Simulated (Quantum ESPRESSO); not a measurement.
# AlAs under biaxial strain, [111] free, part 3 of 3

How do the gap, the valleys and the masses of AlAs change in a film strained to its substrate, grown along [111]? The cell was relaxed beforehand at this level; its volume lies 3.6 % over that of the starting entry.

Quantum ESPRESSO 7.5; DFT PBE, spin-orbit coupling, plane waves, PseudoDojo fully relativistic norm-conserving pseudopotentials, table fr-pbe-0.4-standard.

So far, gap (eV): step 4 (band edges, strain +0 %) 1.40; step 6 (strain -0.005) 1.36; step 8 (strain 0.005) 1.39; step 10 (strain -0.01) 1.32; step 12 (strain 0.01) 1.37.

### Step 15. Cell, strain +2 %

A run of this session that gave no result, listed at the end.

The cell differs from the one that the last finished run ended in (α 60.6 → 61.3°, β 60.6 → 61.3°, γ 60.6 → 61.3°; other edges change by under 0.2 %).

The input, relax.in:

```
&CONTROL
  calculation   = 'relax'
  prefix        = 'x'
  outdir        = './tmp'
  pseudo_dir    = './pseudo'
  tprnfor       = .true.
  tstress       = .true.
  forc_conv_thr = 1.5d-04
  etot_conv_thr = 1.0d-06
  nstep         = 40
/
&SYSTEM
  ibrav       = 0
  nat         = 2
  ntyp        = 2
  ecutwfc     = 84.0
  occupations = 'smearing'
  smearing    = 'gaussian'
  degauss     = 0.001
  noncolin    = .true.
  lspinorb    = .true.
/
&ELECTRONS
  conv_thr         = 1.0d-10
  mixing_beta      = 0.7
  electron_maxstep = 100
/
&IONS
/
ATOMIC_SPECIES
 Al     26.9815  Al.upf
 As     74.9216  As.upf
CELL_PARAMETERS angstrom
    -0.055679575    2.865779629    2.865779629
     2.865779629   -0.055679575    2.865779629
     2.865779629    2.865779629   -0.055679575
ATOMIC_POSITIONS crystal
 Al     0.000000000   0.000000000   0.000000000
 As     0.750000000   0.750000000   0.750000000
K_POINTS automatic
 6 6 6 0 0 0
```

Command:

```console
$ OMP_NUM_THREADS=1 mpirun -n 4 pw.x -nk 4 -in relax.in > relax.out
```

The program printed:

```text
[banner, memory and clock lines left out]
Program PWSCF v.7.5

     Message from routine setup:
     using ibrav=0 with symmetry is DISCOURAGED, use correct ibrav instead

     G-vector sticks info

     bravais-lattice index     =            0
     lattice parameter (alat)  =       7.6595  a.u.
     unit-cell volume          =     326.9109 (a.u.)^3
     number of atoms/cell      =            2
     number of atomic types    =            2
     number of electrons       =        18.00
     number of Kohn-Sham states=           26
     kinetic-energy cutoff     =      84.0000  Ry
     charge density cutoff     =     336.0000  Ry
     scf convergence threshold =      1.0E-10
     mixing beta               =       0.7000
     number of iterations used =            8  plain     mixing
     energy convergence thresh.=      1.0E-06
     force convergence thresh. =      1.5E-04
     Exchange-correlation= PBE
                           (   1   4   3   4   0   0   0)
     nstep                     =           40

     Non magnetic calculation with spin-orbit

     celldm(1)=   7.659451  celldm(2)=   0.000000  celldm(3)=   0.000000
     celldm(4)=   0.000000  celldm(5)=   0.000000  celldm(6)=   0.000000

     crystal axes: (cart. coord. in units of alat)
               a(1) = (  -0.013737   0.707040   0.707040 )
               a(2) = (   0.707040  -0.013737   0.707040 )
               a(3) = (   0.707040   0.707040  -0.013737 )

     reciprocal axes: (cart. coord. in units 2 pi/alat)
               b(1) = ( -0.686891  0.700501  0.700501 )
               b(2) = (  0.700501 -0.686891  0.700501 )
               b(3) = (  0.700501  0.700501 -0.686891 )

     PseudoPot. # 1 for Al read from file:
     ./pseudo/Al.upf
     Pseudo is Norm-conserving + core correction, Zval =  3.0
     Using radial grid of 1876 points, 10 beta functions with:
                l(1) =   0
                l(2) =   0
                l(3) =   1
[...]
PseudoPot. # 2 for As read from file:
     ./pseudo/As.upf
     Pseudo is Norm-conserving + core correction, Zval = 15.0
     Using radial grid of 1358 points, 10 beta functions with:
[...]
l(9) =   2
               l(10) =   2

     atomic species   valence    mass     pseudopotential
     Al                3.00    26.98150     Al( 1.00)
     As               15.00    74.92160     As( 1.00)

      6 Sym. Ops. (no inversion) found

   Cartesian axes

     site n.     atom                  positions (alat units)
         1        Al     tau(   1) = (   0.0000000   0.0000000   0.0000000  )
         2        As     tau(   2) = (   1.0502572   1.0502572   1.0502572  )

     number of k points=    32  Gaussian smearing, width (Ry)=  0.0010
[...]
k = 0.2380 0.2380 0.2380 (  4287 PWs)   bands (ev):

[...]
k =-0.3457-0.3457 0.8104 (  4258 PWs)   bands (ev):

[...]
k =-0.2290-0.2290 0.6960 (  4254 PWs)   bands (ev):

[...]
k =-0.9295 0.2267 0.2267 (  4262 PWs)   bands (ev):

[...]
k =-0.8127 0.3434 0.1122 (  4276 PWs)   bands (ev):

[...]
13.1632  13.1764

          k =-0.3571-0.3571-0.3571 (  4254 PWs)   bands (ev):

[...]
-28.3283 -28.3283  -4.3479  -4.3479   0.5054   0.5054   4.8305   4.8305
     4.9965   4.9965   7.5058   7.5058  10.3164  10.3164  10.3364  10.3364
    13.2987  13.2987

     the Fermi energy is     6.6502 ev

!    total energy              =    -216.78772677 Ry
[...]
smearing contrib. (-TS)   =      -0.00000000 Ry
     internal energy E=F+TS    =    -216.78772677 Ry

     The total energy is F=E-TS. E is the sum of the following terms:
     one-electron contribution =    -138.85483627 Ry
     hartree contribution      =      76.38783521 Ry
     xc contribution           =     -49.62684410 Ry
     ewald contribution        =    -104.69388161 Ry

     convergence has been achieved in   8 iterations

     Forces acting on atoms (cartesian axes, Ry/au):

     atom    1 type  1   force =     0.00512246    0.00512246    0.00512246
     atom    2 type  2   force =    -0.00512246   -0.00512246   -0.00512246

     Total force =     0.012547     Total SCF correction =     0.000008

     Computing stress (Cartesian axis) and pressure

          total   stress  (Ry/bohr**3)                   (kbar)     P=      -18.08
  -0.00012291   0.00008859   0.00008859          -18.08       13.03       13.03
   0.00008859  -0.00012291   0.00008859           13.03      -18.08       13.03
   0.00008859   0.00008859  -0.00012291           13.03       13.03      -18.08

     BFGS Geometry Optimization
     Energy error            =      1.6E-04 Ry
     Gradient error          =      5.1E-03 Ry/Bohr

     number of scf cycles    =   1
     number of bfgs steps    =   0

     energy             new  =    -216.7877267727 Ry

     new trust radius        =       0.0088723542 bohr
     new conv_thr            =            1.0E-10 Ry

ATOMIC_POSITIONS (crystal)
Al               0.0004775801        0.0004775801        0.0004775801
As               0.7495224199        0.7495224199        0.7495224199

     Writing config-only to output data dir ./tmp/x.save/ :
     XML data file
     NEW-OLD atomic charge density approx. for the potential

     per-process dynamical memory:    84.6 Mb

     Self-consistent Calculation

[...]
Threshold (ethr) on eigenvalues was too large:
     Diagonalizing with lowered threshold

[...]
ethr =  1.49E-08,  avg # of iterations =  2.0

     total energy              =    -216.78785457 Ry
     estimated scf accuracy    <       0.00000019 Ry

     iteration #  3     ecut=    84.00 Ry     beta= 0.70
     Davidson diagonalization with overlap
     ethr =  1.04E-09,  avg # of iterations =  2.0

     total energy              =    -216.78785460 Ry
     estimated scf accuracy    <       0.00000002 Ry

     iteration #  4     ecut=    84.00 Ry     beta= 0.70
     Davidson diagonalization with overlap
```

Wall time 2.7 min (4 MPI ranks of Intel Xeon at 2.80GHz (Skylake/Cascade Lake), shared host); peak memory 0.14 GiB.

The run was cut off at the time limit before the relaxation met all its tests.

### Step 16. Cell, strain -3 %

A run of this session that gave no result, listed at the end.

The cell differs from the one that the last finished run ended in (α 60.6 → 58.1°, β 60.6 → 58.1°, γ 60.6 → 58.1°; other edges change by under 0.2 %).

relax.in, as its differences from that of step 15:

```diff
@@ -33,5 +33,5 @@
 CELL_PARAMETERS angstrom
-    -0.055679575    2.865779629    2.865779629
-     2.865779629   -0.055679575    2.865779629
-     2.865779629    2.865779629   -0.055679575
+     0.083519363    2.861769783    2.861769783
+     2.861769783    0.083519363    2.861769783
+     2.861769783    2.861769783    0.083519363
 ATOMIC_POSITIONS crystal
```

The program printed:

```text
[banner, memory and clock lines left out]
Program PWSCF v.7.5

     Message from routine setup:
     using ibrav=0 with symmetry is DISCOURAGED, use correct ibrav instead

     G-vector sticks info

     bravais-lattice index     =            0
     lattice parameter (alat)  =       7.6496  a.u.
     unit-cell volume          =     302.4793 (a.u.)^3
     number of atoms/cell      =            2
     number of atomic types    =            2
     number of electrons       =        18.00
     number of Kohn-Sham states=           26
     kinetic-energy cutoff     =      84.0000  Ry
     charge density cutoff     =     336.0000  Ry
     scf convergence threshold =      1.0E-10
     mixing beta               =       0.7000
     number of iterations used =            8  plain     mixing
     energy convergence thresh.=      1.0E-06
     force convergence thresh. =      1.5E-04
     Exchange-correlation= PBE
                           (   1   4   3   4   0   0   0)
     nstep                     =           40

     Non magnetic calculation with spin-orbit

     celldm(1)=   7.649640  celldm(2)=   0.000000  celldm(3)=   0.000000
     celldm(4)=   0.000000  celldm(5)=   0.000000  celldm(6)=   0.000000

     crystal axes: (cart. coord. in units of alat)
               a(1) = (   0.020632   0.706956   0.706956 )
               a(2) = (   0.706956   0.020632   0.706956 )
               a(3) = (   0.706956   0.706956   0.020632 )

     reciprocal axes: (cart. coord. in units 2 pi/alat)
               b(1) = ( -0.738997  0.718041  0.718041 )
               b(2) = (  0.718041 -0.738997  0.718041 )
               b(3) = (  0.718041  0.718041 -0.738997 )

     PseudoPot. # 1 for Al read from file:
     ./pseudo/Al.upf
     Pseudo is Norm-conserving + core correction, Zval =  3.0
     Using radial grid of 1876 points, 10 beta functions with:
                l(1) =   0
                l(2) =   0
                l(3) =   1
[...]
PseudoPot. # 2 for As read from file:
     ./pseudo/As.upf
     Pseudo is Norm-conserving + core correction, Zval = 15.0
     Using radial grid of 1358 points, 10 beta functions with:
[...]
l(9) =   2
               l(10) =   2

     atomic species   valence    mass     pseudopotential
     Al                3.00    26.98150     Al( 1.00)
     As               15.00    74.92160     As( 1.00)

      6 Sym. Ops. (no inversion) found

   Cartesian axes

     site n.     atom                  positions (alat units)
         1        Al     tau(   1) = (   0.0000000   0.0000000   0.0000000  )
         2        As     tau(   2) = (   1.0759085   1.0759085   1.0759085  )

     number of k points=    32  Gaussian smearing, width (Ry)=  0.0010
[...]
k = 0.3590 0.1162-0.1267 (  3921 PWs)   bands (ev):

[...]
k = 0.0000-0.2428 0.2428 (  3931 PWs)   bands (ev):

[...]
k = 0.4787-0.0070-0.0070 (  3938 PWs)   bands (ev):

[...]
k = 0.2359 0.2359-0.0070 (  3912 PWs)   bands (ev):

[...]
k = 0.3555 0.1127 0.1127 (  3922 PWs)   bands (ev):

[...]
k =-0.6019 0.3695-0.1162 (  3940 PWs)   bands (ev):

[...]
k = 0.2324 0.2324 0.2324 (  3933 PWs)   bands (ev):

[...]
k =-0.3660-0.3660 0.8482 (  3932 PWs)   bands (ev):

[...]
k =-0.2463-0.2463 0.7250 (  3918 PWs)   bands (ev):

[...]
k =-0.9644 0.2498 0.2498 (  3930 PWs)   bands (ev):

[...]
k =-0.8447 0.3695 0.1267 (  3942 PWs)   bands (ev):

[...]
13.8530  13.8625

          k =-0.3485-0.3485-0.3485 (  3930 PWs)   bands (ev):

[...]
-27.4879 -27.4879  -3.9873  -3.9873   0.9326   0.9326   5.9326   5.9326
     6.1122   6.1122   9.2056   9.2056  11.5439  11.5439  11.5611  11.5611
    14.6369  14.6369

     the Fermi energy is     7.1935 ev

!    total energy              =    -216.78596102 Ry
     estimated scf accuracy    <          2.3E-12 Ry
     smearing contrib. (-TS)   =      -0.00000000 Ry
     internal energy E=F+TS    =    -216.78596102 Ry

     The total energy is F=E-TS. E is the sum of the following terms:
     one-electron contribution =    -134.30907824 Ry
     hartree contribution      =      74.66567682 Ry
     xc contribution           =     -49.70251030 Ry
     ewald contribution        =    -107.44004931 Ry

     convergence has been achieved in   6 iterations

     Forces acting on atoms (cartesian axes, Ry/au):

     atom    1 type  1   force =    -0.00218743   -0.00218743   -0.00218743
     atom    2 type  2   force =     0.00218743    0.00218743    0.00218743

     Total force =     0.005358     Total SCF correction =     0.000005

     Computing stress (Cartesian axis) and pressure

          total   stress  (Ry/bohr**3)                   (kbar)     P=       35.77
[...]
-0.00012255   0.00024318  -0.00012255          -18.03       35.77      -18.03
  -0.00012255  -0.00012255   0.00024318          -18.03      -18.03       35.77

     Energy error            =      2.3E-04 Ry
     Gradient error          =      2.2E-03 Ry/Bohr

     number of scf cycles    =   3
     number of bfgs steps    =   2

     energy             old  =    -216.7857317577 Ry
     energy             new  =    -216.7859610203 Ry

     CASE: energy            _new < energy            _old

     new trust radius        =       0.0103129054 bohr
     new conv_thr            =            1.5E-11 Ry

ATOMIC_POSITIONS (crystal)
Al              -0.0022178001       -0.0022178001       -0.0022178001
As               0.7522178001        0.7522178001        0.7522178001

     Writing config-only to output data dir ./tmp/x.save/ :
     XML data file
     NEW-OLD atomic charge density approx. for the potential

     per-process dynamical memory:    72.3 Mb

     Self-consistent Calculation

     iteration #  1     ecut=    84.00 Ry     beta= 0.70
     Davidson diagonalization with overlap
```

It took 2.4 min on 4 MPI ranks; peak memory 0.14 GiB.

The run was cut off at the time limit before the relaxation met all its tests.

### Step 17. Cell, strain +3 %

A run of this session that gave no result, listed at the end.

The cell differs from the one that the last finished run ended in (α 60.6 → 61.9°, β 60.6 → 61.9°, γ 60.6 → 61.9°; other edges change by under 0.2 %).

relax.in, as its differences from that of step 16:

```diff
@@ -33,5 +33,5 @@
 CELL_PARAMETERS angstrom
-     0.083519363    2.861769783    2.861769783
-     2.861769783    0.083519363    2.861769783
-     2.861769783    2.861769783    0.083519363
+    -0.083519363    2.866581599    2.866581599
+     2.866581599   -0.083519363    2.866581599
+     2.866581599    2.866581599   -0.083519363
 ATOMIC_POSITIONS crystal
```

The program printed:

```text
[banner, memory and clock lines left out]
Program PWSCF v.7.5

     Message from routine setup:
     using ibrav=0 with symmetry is DISCOURAGED, use correct ibrav instead

     G-vector sticks info

     bravais-lattice index     =            0
     lattice parameter (alat)  =       7.6625  a.u.
     unit-cell volume          =     331.8115 (a.u.)^3
     number of atoms/cell      =            2
     number of atomic types    =            2
     number of electrons       =        18.00
     number of Kohn-Sham states=           26
     kinetic-energy cutoff     =      84.0000  Ry
     charge density cutoff     =     336.0000  Ry
     scf convergence threshold =      1.0E-10
     mixing beta               =       0.7000
     number of iterations used =            8  plain     mixing
     energy convergence thresh.=      1.0E-06
     force convergence thresh. =      1.5E-04
     Exchange-correlation= PBE
                           (   1   4   3   4   0   0   0)
     nstep                     =           40

     Non magnetic calculation with spin-orbit

     celldm(1)=   7.662497  celldm(2)=   0.000000  celldm(3)=   0.000000
     celldm(4)=   0.000000  celldm(5)=   0.000000  celldm(6)=   0.000000

     crystal axes: (cart. coord. in units of alat)
               a(1) = (  -0.020598   0.706957   0.706957 )
               a(2) = (   0.706957  -0.020598   0.706957 )
               a(3) = (   0.706957   0.706957  -0.020598 )

     reciprocal axes: (cart. coord. in units 2 pi/alat)
               b(1) = ( -0.677074  0.697393  0.697393 )
               b(2) = (  0.697393 -0.677074  0.697393 )
               b(3) = (  0.697393  0.697393 -0.677074 )

     PseudoPot. # 1 for Al read from file:
     ./pseudo/Al.upf
     Pseudo is Norm-conserving + core correction, Zval =  3.0
     Using radial grid of 1876 points, 10 beta functions with:
                l(1) =   0
                l(2) =   0
                l(3) =   1
[...]
PseudoPot. # 2 for As read from file:
     ./pseudo/As.upf
     Pseudo is Norm-conserving + core correction, Zval = 15.0
     Using radial grid of 1358 points, 10 beta functions with:
[...]
l(9) =   2
               l(10) =   2

     atomic species   valence    mass     pseudopotential
     Al                3.00    26.98150     Al( 1.00)
     As               15.00    74.92160     As( 1.00)

      6 Sym. Ops. (no inversion) found

   Cartesian axes

     site n.     atom                  positions (alat units)
         1        Al     tau(   1) = (   0.0000000   0.0000000   0.0000000  )
         2        As     tau(   2) = (   1.0449870   1.0449870   1.0449870  )

     number of k points=    32  Gaussian smearing, width (Ry)=  0.0010
[...]
k = 0.0000-0.2291 0.2291 (  4309 PWs)   bands (ev):

[...]
k =-0.6974-0.0102-0.0102 (  4298 PWs)   bands (ev):

[...]
k = 0.3521 0.1230 0.1230 (  4330 PWs)   bands (ev):

[...]
k = 0.0034-0.2257 0.4615 (  4304 PWs)   bands (ev):

[...]
k =-0.6940 0.2223-0.0068 (  4302 PWs)   bands (ev):

[...]
k =-0.5778 0.3385-0.1196 (  4318 PWs)   bands (ev):

[...]
k = 0.2392 0.2392 0.2392 (  4350 PWs)   bands (ev):

[...]
k =-0.3419-0.3419 0.8035 (  4323 PWs)   bands (ev):

[...]
k =-0.2257-0.2257 0.6906 (  4319 PWs)   bands (ev):

[...]
k =-0.9231 0.2223 0.2223 (  4336 PWs)   bands (ev):

[...]
k =-0.8069 0.3385 0.1095 (  4328 PWs)   bands (ev):

[...]
13.0606  13.0759

          k =-0.3589-0.3589-0.3589 (  4308 PWs)   bands (ev):

[...]
-28.4793 -28.4793  -4.4250  -4.4250   0.4839   0.4839   4.6229   4.6229
     4.7867   4.7867   7.1674   7.1674  10.0697  10.0697  10.0902  10.0902
    13.0285  13.0285

     the Fermi energy is     6.3930 ev

!    total energy              =    -216.78639724 Ry
     estimated scf accuracy    <          2.8E-12 Ry
     smearing contrib. (-TS)   =      -0.00000000 Ry
     internal energy E=F+TS    =    -216.78639724 Ry

     The total energy is F=E-TS. E is the sum of the following terms:
     one-electron contribution =    -139.71956071 Ry
     hartree contribution      =      76.72048273 Ry
     xc contribution           =     -49.61201242 Ry
     ewald contribution        =    -104.17530684 Ry

     convergence has been achieved in   6 iterations

     Forces acting on atoms (cartesian axes, Ry/au):

     atom    1 type  1   force =     0.00164329    0.00164329    0.00164329
     atom    2 type  2   force =    -0.00164329   -0.00164329   -0.00164329

     Total force =     0.004025     Total SCF correction =     0.000005

     Computing stress (Cartesian axis) and pressure

          total   stress  (Ry/bohr**3)                   (kbar)     P=      -26.90
[...]
0.00010148  -0.00018286   0.00010148           14.93      -26.90       14.93
   0.00010148   0.00010148  -0.00018286           14.93       14.93      -26.90

     Energy error            =      1.6E-04 Ry
     Gradient error          =      1.6E-03 Ry/Bohr

     number of scf cycles    =   3
     number of bfgs steps    =   2

     energy             old  =    -216.7862408871 Ry
     energy             new  =    -216.7863972396 Ry

     CASE: energy            _new < energy            _old

     new trust radius        =       0.0078108089 bohr
     new conv_thr            =            1.1E-11 Ry

ATOMIC_POSITIONS (crystal)
Al               0.0019062941        0.0019062941        0.0019062941
As               0.7480937059        0.7480937059        0.7480937059

     Writing config-only to output data dir ./tmp/x.save/ :
     XML data file
     NEW-OLD atomic charge density approx. for the potential

     per-process dynamical memory:    85.9 Mb

     Self-consistent Calculation

     iteration #  1     ecut=    84.00 Ry     beta= 0.70
     Davidson diagonalization with overlap
```

The job ended after 2.1 min (4 MPI ranks; peak memory 0.14 GiB).

The run was cut off at the time limit before the relaxation met all its tests.

### Step 18. What came out

```json
{
 "strain -1 %": "gap 1.323 eV, electron conductivity mass 0.318 mₑ",
 "strain -0.5 %": "gap 1.363 eV, electron conductivity mass 0.319 mₑ",
 "strain +0 %": "gap 1.398 eV, electron conductivity mass 0.321 mₑ",
 "strain +0.5 %": "gap 1.389 eV, electron conductivity mass 0.323 mₑ",
 "strain +1 %": "gap 1.373 eV, electron conductivity mass 0.324 mₑ"
}
```

In words: Under compression the gap changes by -75 meV for each per cent of compression (line through 3 points, worst residual 2 meV). Under tension the gap changes by -25 meV for each per cent of tension (line through 3 points, worst residual 2 meV). At small strain the free axis responds with -0.48 times the imposed strain. The strain splits the valence top: the next level lies 72 meV below it at -1 % and 80 meV below it at +1 %. The structure type is kept, and no dislocations or phase changes relieve the strain. The electron mass in the table averages three directions; which valleys are lowest decides the masses in and across the plane. Masses in the series are curvatures where the edge is a single band and thermal averages where it is degenerate or crowded, so they are not all alike in kind. Semilocal functionals usually give gaps that are too small, and light masses that are too light along with them.

[Launcher and loader lines and one remark on files are left out of these logs.]

[Logs are printed without paths, hosts, clocks, repeated set-up lines and the standing remarks that a program may print on its own settings, such as how far it seeks lower states.]

[Hosts, paths, dates, database ids (printed as entryN), source tags and the programs' standing remarks are cut or masked in the printed files.]
